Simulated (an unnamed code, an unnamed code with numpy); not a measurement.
Computed results, one entry a study.

```
! title: NiO2: band edges, effective masses and transport
! method: DFT LDA, scalar-relativistic, plane waves, PAW; PAW set soft_1
! program: the unnamed code and the unnamed code with numpy post-processing
! settings of one run: cutoff 420 eV, 12×12×12 k-mesh, fixed occupations, PAW set soft 1
! cost: 8 runs, 2.1 min in all on 4 threads of Arm Neoverse V2, shared host (the runs of this entry)
! notes: This run has no spin polarisation, although Ni can carry a moment. The program’s warnings: metallic iterate. Semilocal functionals usually give gaps that are too small, and light masses that are too light along with them. The run has no spin, although the cell holds d or f elements that can carry moments.
! gap: 0.869 eV, indirect
! valence-band maximum: k = (-0.53, -0.53, -0.41)
! conduction-band minimum: k = (0.12, 0.4, 0.4)
! electron masses (mₑ): 0.59, 1.38, 1.44
! electron valleys: 6
! hole valleys: 6
! hole masses along [100], from the top branch down (mₑ): 
! hole masses along [001], from the top branch down (mₑ): 3.86
! Seebeck coefficient at 300 K, n-type 1e19 cm⁻³ (x, y, z): -462, -462, -459 µV/K
! Seebeck coefficient at 300 K, p-type 1e19 cm⁻³ (x, y, z): 557, 557, 558 µV/K
CELL_PARAMETERS angstrom
1.37886 0.79608 4.70944
-1.37886 0.79608 4.70944
0.00000 -1.59217 4.70944
ATOMIC_POSITIONS crystal
Ni 0.00000 0.00000 0.00000
O 0.60144 0.60144 0.60144
O 0.39856 0.39856 0.39856
```

[Launcher and loader lines and one remark on files are left out of these logs.]

[Logs are printed without paths, hosts, clocks, repeated set-up lines and the standing remarks that a program may print on its own settings, such as how far it seeks lower states.]

[Hosts, paths, dates, database ids (printed as entryN), source tags and the programs' standing remarks are cut or masked in the printed files.]
